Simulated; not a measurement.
Planning a run of the program on Sr2GaSbO6 (I4/m). The input:

```yaml
crystal:
  lattice:
    - [-2.797294, 2.797294, 4.052986]
    - [2.797294, -2.797294, 4.052986]
    - [2.797294, 2.797294, -4.052986]
  atoms:
    - { symbol: Sr, position: [0.75, 0.25, 0.5] }
    - { symbol: Sr, position: [0.25, 0.75, 0.5] }
    - { symbol: Ga, position: [0.0, 0.0, 0.0] }
    - { symbol: Sb, position: [0.5, 0.5, 0.0] }
    - { symbol: O, position: [0.791948, 0.708613, 0.500561] }
    - { symbol: O, position: [0.291387, 0.791948, 0.083335] }
    - { symbol: O, position: [0.708613, 0.208052, 0.916665] }
    - { symbol: O, position: [0.208052, 0.291387, 0.499439] }
    - { symbol: O, position: [0.747908, 0.747908, 0.0] }
    - { symbol: O, position: [0.252092, 0.252092, 0.0] }
kpoints:
  mp_grid: { grid: [6, 6, 6] }
  band_path:
    path:
      - [0.0, 0.0, 0.0]
      - [0.0, 0.0, 0.5]
      - [0.25, 0.25, 0.25]
      - [0.0, 0.5, 0.0]
      - [0.5, 0.5, -0.5]
      - [0.36908746, 0.63091254, -0.36908746]
      - [-0.36908746, 0.36908746, 0.36908746]
      - [-0.23817492, 0.23817492, 0.5]
      - [0.0, 0.0, 0.1666666667]
    npoints: 1
hamiltonian:
  xc: hse06
  pseudopotentials: { kind: paw, paw: { folder: soft_1 } }
scf:
  occupations: { method: fixed }
  n_extra_bands: 7
output:
  eigenvalues: true
```

```sh
dft run input.yaml --threads 24 --pin off --max-ram 82944MiB --backend cuda --events-out ev --progress --plain --runs-dir out --devices 1 --max-vram 78GiB
```

Q: Estimate wall time and host memory on 1 × NVIDIA GB200 (shared by 2 runs) with 24 threads of Arm Neoverse V2, shared host.

It took 17 s; on shared hardware allow 8.7 s to 35 s. Peak host memory was 2.2 GiB. The sizes that set the cost: 2469 plane waves a state, 36 irreducible k points and 17 SCF cycles.

Exact exchange couples every pair of k points and filled bands, so it costs far more than a semilocal run.

[Paths, hosts, dates, memory and timing lines, banners, echoed tables and standing remarks are left out of the program output.]

[Logs are printed without paths, hosts, clocks, repeated set-up lines and the standing remarks that a program may print on its own settings, such as how far it seeks lower states.]

[Runs of the session that timed out or met a known fault of the program may be left out.]

[Cells called generated may have been cut or substituted from an entry of the Crystallography Open Database or the Materials Project.]

[Hosts, paths, dates, database ids (printed as entryN), source tags and the programs' standing remarks are cut or masked in the printed files.]
